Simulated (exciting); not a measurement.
Consider Al2O3 (Corundum), space group R-3c.

```cif
data_structure
_symmetry_space_group_name_H-M 'P 1'
_symmetry_Int_Tables_number 1
_cell_length_a 5.1302
_cell_length_b 5.1302
_cell_length_c 5.1302
_cell_angle_alpha 55.287
_cell_angle_beta 55.287
_cell_angle_gamma 55.287
_cell_volume 85.02
loop_
_atom_site_label
_atom_site_type_symbol
_atom_site_fract_x
_atom_site_fract_y
_atom_site_fract_z
_atom_site_occupancy
Al1 Al 0.85216 0.85216 0.85216 1
Al2 Al 0.64784 0.64784 0.64784 1
Al3 Al 0.14784 0.14784 0.14784 1
Al4 Al 0.35216 0.35216 0.35216 1
O5 O 0.05668 0.75000 0.44332 1
O6 O 0.75000 0.44332 0.05668 1
O7 O 0.44332 0.05668 0.75000 1
O8 O 0.94332 0.25000 0.55668 1
O9 O 0.25000 0.55668 0.94332 1
O10 O 0.55668 0.94332 0.25000 1
```

Absorber: atom 1, with 3 O at 1.85 Å and 3 O at 1.97 Å (distorted octahedral, site symmetry 3). Method: exciting, all-electron LAPW+lo, PBE, exchange and screened direct term (singlet BSE), 3×3×3 shifted k points, 30 conduction bands, |G+q| up to 3 bohr⁻¹, full RPA screening with nempty = 58, Lorentzian half width 0.45 eV.

What does the Al K spectrum look like, and is there a bound core exciton?

Bound core exciton? Undecided on this mesh: the first bright state (over 5 % of the brightest) lies at 0.29 eV from the Kohn–Sham onset and at -0.16 eV from the lowest bare transition of its own mesh; weaker or dark states reach down to -1.68 eV. Maxima (height): 1.2 eV (1.00), 5.2 eV (0.43) and 9.3 eV (0.18).

Energy from the Kohn–Sham onset, core level to the lowest empty state found on the meshes used; Im ε in relative units:

```csv
E (eV),Im ε
-3.0,0.02
-2.5,0.03
-2.0,0.03
-1.5,0.05
-1.0,0.07
-0.5,0.11
0.0,0.21
0.5,0.46
1.0,0.92
1.5,0.89
2.0,0.53
2.5,0.39
3.0,0.37
3.5,0.36
4.0,0.38
4.5,0.40
5.0,0.42
5.5,0.40
6.0,0.35
6.5,0.33
7.0,0.29
7.5,0.19
8.0,0.15
8.5,0.16
9.0,0.17
9.5,0.18
10.0,0.15
10.5,0.14
11.0,0.12
11.5,0.12
12.0,0.12
12.5,0.13
13.0,0.12
13.5,0.10
14.0,0.09
```

With 27 k points the binding energies are rough, and fine structure above the first lines is partly noise of the mesh. The kernel cutoff is low for a compact core orbital, so the effect of exchange is a lower bound. The zero comes from the unshifted 3×3×3 ground-state mesh; it is exact only where the band minimum lies on that mesh. The Kohn–Sham onset, 1509 eV, is no photon energy (tabulated edge of the element: 1559 eV): the scale needs a rigid shift. No quasiparticle correction widens the gap or stretches the bands. Vibrations and energy-dependent lifetimes are left out. The structure is a published determination, not relaxed.

Wall times in the study that this comes from, which may hold more runs than are used here (exciting, PBE, LAPW, Al2O3, 10 atoms, k-mesh 3×3×3), all on 4 MPI ranks of Arm Neoverse V2, shared host:

| run | empty bands | runs | wall time |
| --- | --- | --- | --- |
| SCF | – | 2 | 78 s to 1.9 min each |
| core-level BSE | 30 | 1 | 11 min |

Each time is that of one step. Some steps read the files of earlier runs, which need not all be listed here.

[Banner, clock and machine lines of the logs are left out without a mark of their own.]

[Logs are printed without paths, hosts, clocks, repeated set-up lines and the standing remarks that a program may print on its own settings, such as how far it seeks lower states.]

[Hosts, paths, dates, database ids (printed as entryN), source tags and the programs' standing remarks are cut or masked in the printed files.]
